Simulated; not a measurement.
# TbAl3: spectral function in the small cell's zone

Aim: the bands of TbAl3 unfolded onto the small cell's zone, to see what the superstructure does to them. Spin–orbit coupling is left out of the bands unless a step names it.

Program: an electronic-structure code. Level of theory: DFT, LDA+U, plane-wave PAW, default files, scalar-relativistic, in the first sound run; inputs show where later runs differ. Results are calculated unless marked as measured.

In doubt: a part-filled 4f shell, where there is one, can sit in one of many states, so energies may not be the lowest and differences between runs may mislead; derivatives with an open 4f shell can jump between states, which bears on forces and vibrations.

**1. Set-up**

The structure is trigonal, space group R-3m (No. 166). The conventional cell has a = 6.203 Å, b = 6.203 Å, c = 20.974 Å, α = 90.00°, β = 90.00°, γ = 120.00°. Tb has 12 Al at 3.08 to 3.10 Å nearest. Tb has 12 Al at 3.02 to 3.11 Å nearest. Nearest to Al lie 6 Al at 2.69 to 2.86 Å and 4 Tb at 3.02 to 3.11 Å. Nearest to Al lie 8 Al at 2.86 to 3.10 Å and 4 Tb at 3.02 to 3.10 Å. Farther neighbours are not listed.

**2. Effective bands**

The supercell folds the bands of 4 small cells together. Projecting each state on the small cell's wave vectors undoes that and gives the initial-state part of what angle-resolved photoemission maps, without matrix elements.

Input file input.yaml:

```yaml
crystal:
  lattice:
    - [3.1013119302, 1.7905432777, 6.9913174584]
    - [-3.1013119302, 1.7905432777, 6.9913174584]
    - [0.0, -3.5810865555, 6.9913174584]
  atoms:
    - { symbol: Tb, position: [0.0, 0.0, 0.0], spin: 6.0 }
    - { symbol: Tb, position: [0.21727143, 0.21727143, 0.21727143], spin: 6.0 }
    - { symbol: Tb, position: [0.78272857, 0.78272857, 0.78272857], spin: 6.0 }
    - { symbol: Al, position: [0.73310315, 0.29891869, 0.29891869] }
    - { symbol: Al, position: [0.29891869, 0.29891869, 0.73310315] }
    - { symbol: Al, position: [0.29891869, 0.73310315, 0.29891869] }
    - { symbol: Al, position: [0.5, 0.0, 0.5] }
    - { symbol: Al, position: [0.0, 0.5, 0.5] }
    - { symbol: Al, position: [0.5, 0.5, 0.0] }
    - { symbol: Al, position: [0.26689685, 0.70108131, 0.70108131] }
    - { symbol: Al, position: [0.70108131, 0.26689685, 0.70108131] }
    - { symbol: Al, position: [0.70108131, 0.70108131, 0.26689685] }
magnetization:
  spin_polarized: true
kpoints:
  mp_grid: { grid: [8, 8, 8] }
  band_path:
    path:
      - [[0.0, 0.0, 0.0], [0.5, 0.5, 0.5], [0.789605, 0.210395, 0.5]]
      - [[0.5, -0.210395, 0.210395], [0.5, 0.0, 0.0], [0.0, 0.0, 0.0], [0.355197, -0.355197, 0.0]]
      - [[0.644803, 0.0, 0.355197], [0.5, 0.0, 0.5], [0.0, 0.0, 0.0]]
    npoints: 7
scf:
  occupations: { method: fermi_dirac, width: 0.05 }
  n_extra_bands: 14
hamiltonian:
  xc: lda
  pseudopotentials: { kind: paw }
  hubbard: [{ species: Tb, l: f, u_eff: 6 }]
output:
  forces: true
  stress: true
  dos:
    projected: true
    de: 0.05
    e_range: [-30, 12]
    nscf_kmesh: { grid: [10, 10, 10] }
  fatbands: true
  eigenstates:
    kpoints:
      - [0.0, 0.0, 0.0]
      - [0.125, 0.125, 0.125]
      - [0.25, 0.25, 0.25]
      - [0.375, 0.375, 0.375]
      - [0.5, 0.5, 0.5]
      - [0.5, 0.4462665, -0.4462665]
      # [... 46 more points ...]
      - [0.10746733, -0.10746733, 0.0]
      - [0.05373367, -0.05373367, 0.0]
    e_range: [-9.0, 4.0]
    unfold: { supercell_matrix: [[1, 1, -1], [-1, 1, 1], [1, -1, 1]] }
```

Started as:

```bash
$ dft run input.yaml --threads 4 --pin off --max-ram 10240MiB --backend cpu --events-out ev --progress --plain --runs-dir out
```

Numbers of over 12 decimals in the logs are rounded to 6 here.

What it wrote:

```text
Warning: the band count 56 (scf.n_extra_bands) hosts the net moment |M| = 18.0000 μB (N_el = 84) but caps the reachable moment at 2·n_bands − N_el = 28.0000 μB, below the 63 bands that the automatic rule leaves for it — a moment growing past the seed, or the majority channel's smearing tail, pins there with fewer empty majority states than that count leaves; raise or omit scf.n_extra_bands unless the cap is intended
Tb: projections on atomic orbitals take those of the free atom [Kr 4d10] 4f9 5s2 5p6 5d0 6s2, of charge +0.00 (hamiltonian.pseudopotentials.projection_atoms); the dataset's partial waves leave at most 4.5e-4 of an orbital's norm unspanned inside its sphere
Al: projections on atomic orbitals take those of the free atom [Ne] 3s2 3p1, of charge +0.00 (hamiltonian.pseudopotentials.projection_atoms); the dataset's partial waves leave at most 3.3e-8 of an orbital's norm unspanned inside its sphere
scf.n_extra_bands = 14 over 42 filled bands (N_el = 84.0): the run solves 56 bands
Engine: dft, x86_64-unknown-linux-gnu
Pseudopotentials: kind: paw
Pseudopotential: Tb, paw, valence charge 19, recommended cutoff 420 eV (normal), Tb.paw
Pseudopotential: Al, paw, valence charge 3, recommended cutoff 420 eV (normal), Al.paw
Functional definition: SPW92
  exchange = slater_x
  correlation = pw_c
Crystal: 12 atoms, lattice volume = 232.938 Å³
Basis set: ecut = 420 eV, 4583 PW (Γ)
Bands: 67, of which v1, the nominal top of the filled ones, is band 42 counted from 1 (41 counted from 0)
Symmetry: 12 space group operations
Space group: R-3m (ITA 166), of the structure as read, at distance tolerance 6.2e-5 Å
Magnetic group: BNS 166.97 (UNI 1327), of the structure as read, at distance tolerance 6.2e-5 Å
k-points: 65 of 512
Non-local potential: Tb, projectors of the file, l = 0: 3, l = 1: 2, l = 2: 2, l = 3: 3
Non-local potential: Al, projectors of the file, l = 0: 2, l = 1: 2, l = 2: 1
PAW form: soft (Blöchl's): semilocal exchange-correlation on the pseudo side does not see the compensation charge
PAW frozen core: Tb, regenerated for the run's functional, and the local potential with it (the file was generated under x = pbe(κ = 0.804, μ = 0.219515), c = pbe(β = 0.066725))
PAW frozen core: Al, regenerated for the run's functional, and the local potential with it (the file was generated under x = pbe(κ = 0.804, μ = 0.219515), c = pbe(β = 0.066725))
PAW one-centre angular grid: Tb, 590 points (default); XC on 64 Gauss nodes
PAW one-centre angular grid: Al, 110 points (default); XC on 64 Gauss nodes
Initial density: superposition of atomic densities (chi_scale 0.1, normalization cell)
Initial wavefunctions: pseudopotential atomic-orbital guess
Functional: x = slater, c = lda
SCF iter   1: F=—  HF=-33819.059096 eV  |F-HF|=—  |Δ(HF+E_count)|=         —  Δρ=5.63e-2 (↑1.10e-2 ↓5.63e-2)  dr2=7.48e0  dr2_m=1.59e0  M=18.229 μB ∫|m|=18.400 μB  β_m=0.30  ethr=3.10e-3  ⟨swp⟩=5.9  Hψ=36685  notcnv=0  defer=434
preconditioner: auto → Kerker (q_TF=auto, 2.302 Å⁻¹)  [metal: Δε(μ)=0.007 eV  Ē_g=7.715 eV  σ=0.050 eV  W_gap=0.03  n_scr=46 (ndim 8)  ℏωp=20.2 eV  f_vac=0.000  D(μ)=4.15/eV (n_scr^D=20)]
spin=Collinear: Kerker preconditioning applied to the charge; magnetization (m = ρ↑ − ρ↓) channel mixes plain (no charge-response kernel on spin).
SCF iter   2: F=—  HF=-33819.689205 eV  |F-HF|=—  |Δ(HF+E_count)|=   6.30e-1  Δρ=3.97e-2 (↑1.04e-2 ↓3.97e-2)  dr2=3.09e0  dr2_m=1.09e0  M=18.298 μB ∫|m|=18.487 μB  β_m=0.65  ethr=3.10e-3  ⟨swp⟩=2.2  Hψ=15255  notcnv=0  defer=1
SCF iter   3: F=—  HF=-33820.930956 eV  |F-HF|=—  |Δ(HF+E_count)|=    1.24e0  Δρ=8.09e-3 (↑8.09e-3 ↓7.96e-3)  dr2=5.91e-1  dr2_m=8.75e-4  M=18.358 μB ∫|m|=18.581 μB  β_m=0.58  ethr=3.10e-3  ⟨swp⟩=2.2  Hψ=14892  notcnv=0
SCF iter   4: F=—  HF=-33820.588432 eV  |F-HF|=—  |Δ(HF+E_count)|=   3.43e-1  Δρ=1.79e-3 (↑1.54e-3 ↓1.79e-3)  dr2=2.39e-2  dr2_m=1.21e-3  M=18.373 μB ∫|m|=18.631 μB  β_m=0.79  ethr=7.04e-4  ⟨swp⟩=4.3  Hψ=19387  notcnv=0  defer=2
SCF iter   5: F=—  HF=-33820.615363 eV  |F-HF|=—  |Δ(HF+E_count)|=   2.69e-2  Δρ=8.77e-4 (↑8.77e-4 ↓5.23e-4)  dr2=2.52e-3  dr2_m=5.18e-4  M=18.337 μB ∫|m|=18.623 μB  β_m=0.89  ethr=2.84e-5  ⟨swp⟩=2.6  Hψ=19051  notcnv=0
SCF iter   6: F=—  HF=-33820.616011 eV  |F-HF|=—  |Δ(HF+E_count)|=   6.48e-4  Δρ=1.54e-4 (↑7.52e-5 ↓1.54e-4)  dr2=1.59e-4  dr2_m=1.35e-5  M=18.320 μB ∫|m|=18.616 μB  β_m=0.86  ethr=3.00e-6  ⟨swp⟩=2.0  Hψ=14978  notcnv=0
SCF iter   7: F=—  HF=-33820.616007 eV  |F-HF|=—  |Δ(HF+E_count)|=   3.31e-6  Δρ=4.67e-5 (↑4.67e-5 ↓4.11e-5)  dr2=1.12e-5  dr2_m=2.22e-6  M=18.319 μB ∫|m|=18.615 μB  β_m=0.93  ethr=1.90e-7  ⟨swp⟩=2.0  Hψ=15350  notcnv=0
Bands: 56, of which v1, the nominal top of the filled ones, is band 42 counted from 1 (41 counted from 0)
Symmetry: 4 space group operations
k-points: 150 of 512
Initial density: handed on by an earlier stage of this run
SCF iter   1: F=—  HF=-33820.643865 eV  |F-HF|=—  |Δ(HF+E_count)|=         —  Δρ=1.47e-2 (↑9.70e-5 ↓1.47e-2)  dr2=7.97e-2  dr2_m=1.16e-1  M=18.318 μB ∫|m|=18.609 μB  ethr=1.19e-6  ⟨swp⟩=10.3  Hψ=112835  notcnv=0  defer=651
preconditioner: auto → Kerker (q_TF=auto, 2.302 Å⁻¹)  [metal: Δε(μ)=0.006 eV  Ē_g=5.987 eV  σ=0.050 eV  W_gap=0.03  n_scr=46 (ndim 8)  ℏωp=18.8 eV  f_vac=0.000  D(μ)=4.12/eV (n_scr^D=20)]
spin=Collinear: Kerker preconditioning applied to the charge; magnetization (m = ρ↑ − ρ↓) channel mixes plain (no charge-response kernel on spin).
SCF iter   2: F=—  HF=-33820.659534 eV  |F-HF|=—  |Δ(HF+E_count)|=   1.57e-2  Δρ=6.45e-4 (↑6.45e-4 ↓2.36e-4)  dr2=6.28e-4  dr2_m=1.16e-4  M=18.317 μB ∫|m|=18.621 μB  β_m=0.30  ethr=1.19e-6  ⟨swp⟩=6.8  Hψ=70773  notcnv=0
SCF iter   3: F=—  HF=-33820.659438 eV  |F-HF|=—  |Δ(HF+E_count)|=         —  Δρ=4.61e-4 (↑4.61e-4 ↓1.70e-4)  dr2=3.41e-4  dr2_m=6.01e-5  M=18.317 μB ∫|m|=18.622 μB  β_m=0.30  ethr=7.48e-7  ⟨swp⟩=1.0  Hψ=17971  notcnv=0
Mixer restart at iter 3: flushing history
SCF iter   4: F=—  HF=-33820.659392 eV  |F-HF|=—  |Δ(HF+E_count)|=   4.59e-5  Δρ=3.32e-4 (↑3.32e-4 ↓1.25e-4)  dr2=1.89e-4  dr2_m=3.14e-5  M=18.317 μB ∫|m|=18.622 μB  β_m=0.65  ethr=4.06e-7  ⟨swp⟩=1.0  Hψ=16800  notcnv=0
SCF iter   5: F=—  HF=-33820.659343 eV  |F-HF|=—  |Δ(HF+E_count)|=   4.90e-5  Δρ=1.57e-5 (↑1.37e-5 ↓1.57e-5)  dr2=1.47e-6  dr2_m=7.97e-8  M=18.317 μB ∫|m|=18.624 μB  β_m=0.82  ethr=2.25e-7  ⟨swp⟩=2.5  Hψ=24347  notcnv=0
SCF iter   6: F=—  HF=-33820.659343 eV  |F-HF|=—  |Δ(HF+E_count)|=   1.51e-7  Δρ=4.91e-6 (↑4.82e-6 ↓4.91e-6)  dr2=1.99e-7  dr2_m=8.31e-9  M=18.317 μB ∫|m|=18.624 μB  β_m=0.91  ethr=1.75e-9  ⟨swp⟩=2.5  Hψ=30052  notcnv=0
SCF iter   7: F=—  HF=-33820.659343 eV  |F-HF|=—  |Δ(HF+E_count)|=   6.38e-8  Δρ=5.31e-6 (↑5.31e-6 ↓2.83e-6)  dr2=1.33e-7  dr2_m=5.44e-9  M=18.317 μB ∫|m|=18.624 μB  β_m=0.72  ethr=2.37e-10  ⟨swp⟩=2.0  Hψ=29539  notcnv=0
SCF iter   8: F=-33820.659343 eV  HF=-33820.659343 eV  |F-HF|=1.24e-9  |Δ(HF+E_count)|=   1.26e-7  Δρ=7.48e-7 (↑7.48e-7 ↓6.09e-7)  dr2=2.04e-9  dr2_m=2.79e-10  M=18.317 μB ∫|m|=18.624 μB  ethr=1.19e-10  ⟨swp⟩=6.2  Hψ=85821  notcnv=0
SCF 1 converged in 8 iterations: F = -33820.659343 eV  dr2 = 2.04e-9
  greatest PAW one-centre occupation: 0.996 electrons in one spin orbital (limit 2), on the Tb atom at site 0 (counted from 0), in its partial waves of l = 0
NSCF: frozen V_eff on 52 k-points
NSCF: frozen V_eff on 282 k-points
[...]
SCF converged after 15 iterations (7 of them in the search for the orbital order of the open f shells)
Magnetization: 18.3166 μB (51.1583 up, 32.8417 down)
Absolute magnetization: 18.6245 μB (∫|ρ↑−ρ↓|, with the PAW one-centre terms)
Spin contamination: 0.0598 ħ² per cell (⟨S²⟩ above its minimum at these occupations)
Per-site moments (μB) at R_I (Å): [(6.073381, 1.268656), (6.069843, 1.246525), (6.069843, 1.246525), (-0.010510, 1.110897), (-0.010510, 1.110897), (-0.0094513, 1.110897), (-0.012255, 1.180704), (-0.013490, 1.180704), (-0.013490, 1.180704), (-0.010510, 1.110897), (-0.0094513, 1.110897), (-0.010510, 1.110897)]
Free energy (F): -33820.659343 eV
Harris-Foulkes:  -33820.659343 eV  (|F-HF|=1.24e-9)
Internal energy: -33820.623800 eV  (E = F + TS)
E sigma→0 (E₀):  -33820.641572 eV
Entropy (-TS):   -0.035543 eV (-2.962 meV/atom)
Fermi energy:    9.731970 eV
--- Per-component energies (eV) ---
  E_band       = -157.314971
  E_kinetic    = 1285.962324
  E_local      = -10323.969733  (includes V_loc(G=0)·N_el)
  E_nonlocal   = 2068.863075
  E_hartree    = 4319.107090
  E_xc         = -927.189949
  E_vxc        = -890.375969  (∫ρ·V_xc dr)
  E_hubbard    = 0.489775  (on-site DFT+U / exact-exchange correction)
  E_vhub       = -70.930636  (the Hubbard potential's part of the band-sum identity)
  E_paw        = -23487.171206  (= ΣΔE_a)
  E_vpaw       = -865.078888  (= ΣTr[D̂ρ^β])
  E_aug_tail   = -0.000047  (compensation charges beyond the density's cutoff)
  E_ewald      = -6761.498391
  E_core_change = 4.783262  (= ΣΔE_core)
  E_smearing   = -0.035543  (= −TS)
  E_closure    = 0.000000  (closes the sum)
  Σ components = -33820.659343   (vs F -33820.659343, Δ=0.00e0)
--- Forces (eV/Å), atoms counted from 1 ---
  atom   1  Tb     0.00000000     0.00000000     0.00000000
  atom   2  Tb    -0.04390578     0.02534901     0.05804661
  atom   3  Tb     0.04390578    -0.02534901    -0.05804661
  atom   4  Al     0.16374812     0.09222653    -0.03260597
  atom   5  Al     0.00200355    -0.18792330    -0.03260597
  atom   6  Al    -0.14154221     0.08171943    -0.02795191
  atom   7  Al     0.00000000    -0.00000000     0.00000000
  atom   8  Al     0.00000000     0.00000000     0.00000000
  atom   9  Al     0.00000000    -0.00000000     0.00000000
  atom  10  Al    -0.16374812    -0.09222653     0.03260597
  atom  11  Al     0.14154221    -0.08171943     0.02795191
  atom  12  Al    -0.00200355     0.18792330     0.03260597
  max |Σ_I F_I| component: 5.55e-17 eV/Å
--- Stress (GPa, compression-positive) ---
       -3.985112       0.112478       0.052937
        0.112478      -3.855233      -0.030563
        0.052935      -0.030562      -3.459589
  P = ⅓ Tr σ = -3.7666 GPa (-37.666 kbar)
--- Band table (eV; the first three rows and the last of 300) ---
  k-point 0 ↑: bands = [... 38 lower, 4.9237, 4.9406, 6.1837, 6.8219, 6.8432, 6.8818, 7.5629, 7.5725, ... 10 higher]
  k-point 1 ↑: bands = [... 38 lower, 4.9080, 4.9239, 6.4290, 6.5985, 6.9155, 7.1538, 7.4039, 7.6756, ... 10 higher]
  k-point 2 ↑: bands = [... 38 lower, 4.9047, 4.9206, 6.0306, 6.6467, 7.1814, 7.2871, 7.5607, 7.9673, ... 10 higher]
  k-point 149 ↓: bands = [... 38 lower, 11.7822, 11.7830, 11.8845, 11.8906, 11.9224, 11.9245, 11.9557, 11.9697, ... 10 higher]
Occupation matrices written to <dir>
```

Wall time 3.9 min (4 threads of AMD EPYC 9R14 (Zen 4), shared host); peak memory 5.9 GiB; 14 min of CPU time.

Numbers from this step:

| Property | Result |
| --- | --- |
| free energy | -33820.6593 eV |
| energy at zero smearing | -33820.6416 eV |
| smearing term TS | 0.03554 eV |
| Fermi energy | 9.732 eV |
| magnetization | 18.32 μB |
| absolute magnetization | 18.62 μB |
| symmetry operations | 4 |
| pressure | -3.767 GPa |
| zero of energy | Fermi level |
| share of occupied states in no projected shell | 0.0039 of the occupied states in the window |
| DOS at the Fermi level | 4.459 states/eV/cell |

A(k,E), total, spin up over k along the path and E. Zero: Fermi level.

Ten even steps from '_' (0.04 eV⁻¹) to '@' (5.70 eV⁻¹), each cell a mean:
```
..________....::......____________......__....__..__........
______________..________________________....__..______....__
__________....__....__________..________..__..______..__..__
..__________........________..______________..........__..::
____________....__..............__________________......__..
__________..----::::--::--::..________________::----......__
__..____..::::----==----::....________________..--==--::....
______....____..::::::........__________________..::----::..
______..______..::......____..____________________......::..
____..________......__....______________________....::::....
______________..__..::::--::__________________..::..__....__
____....____________......::..________________..____________
____________________________....____________....__________..
____________....______________::..________....__________..::
__________....__________....__..::..______..________________
..________________________________..______..__..____________
..________..________________..____..::::..____..____________
..______....__________________....::::::::....______________
--::::::::::::::::::::::::::::::::::::::::::::::::::::::::::
..::..::--::..................::............................
%%@@@@@@@@%%%%%%%%%%%%%%%%%%%%%%%%%%%%%%%%%%%%%%%%%%%%%%%%%%
++++%%%%**++++++++++++++++++++****++++++++****++++++++++++++
```
Columns: k along the path (Å⁻¹) from 0 to 5.68 (not evenly spaced); rows upwards: E (eV) from -8.70 to 1.09.

A(k,E), total, spin dn over k along the path and E. Zero: Fermi level.

Ten even steps from '_' (0.01 eV⁻¹) to '@' (2.52 eV⁻¹), each cell a mean:
```
--______..--==++++----..____..::::--------==--::--..--==--==
________..::::::::::..________::::::....----::--::::..----..
..________::--::==--::..____..--..::::::::..--::..::==..==--
::________..::::--::..::....--::........__....--::--::::::==
__..........====--++++==++++--::____________..::--======::--
__::......==##%%####******++::......____..__..==%%%%++==--..
..::....====::==**@@##++====--................::++@@@@##--==
..__..::--....::**++==--::--==..__............__..--******--
......::......::++::::--....::::..........____....::--====++
__..::......::--------====--..______..........::==--++==----
----======--==++==++##%%@@%%----::--------::--****++--======
::--**++--::--==========++**++--::::::::::::==++--==--------
__::....____....____..::....==::..______..::==::::::....::--
__..____....==--__....__..__..++--::..__..::::__..__..::==**
__..______::::......__::--::__::==::____::::__..::____......
::________....____________....__....____..::..::__......____
--______..--..__....________::____::==++--....::....________
--______....________________..::::--====--::..______________
::________::____________________..__________________________
__::____--..________________________________________________
__::..--::__________________________________________________
____**++::..__________________..::________::::______________
```
Columns: k along the path (Å⁻¹) from 0 to 5.68 (not evenly spaced); rows upwards: E (eV) from -8.70 to 1.09.

(Part 1 of 3 ends here.)

[Logs are printed without paths, hosts, clocks, repeated set-up lines and the standing remarks that a program may print on its own settings, such as how far it seeks lower states.]

[Hosts, paths, dates, database ids (printed as entryN), source tags and the programs' standing remarks are cut or masked in the printed files.]

[Maps of the electrostatic potential energy from the program leave out the sawtooth potential of an applied field or a dipole correction, so their vacuum need not be flat; work functions include it.]
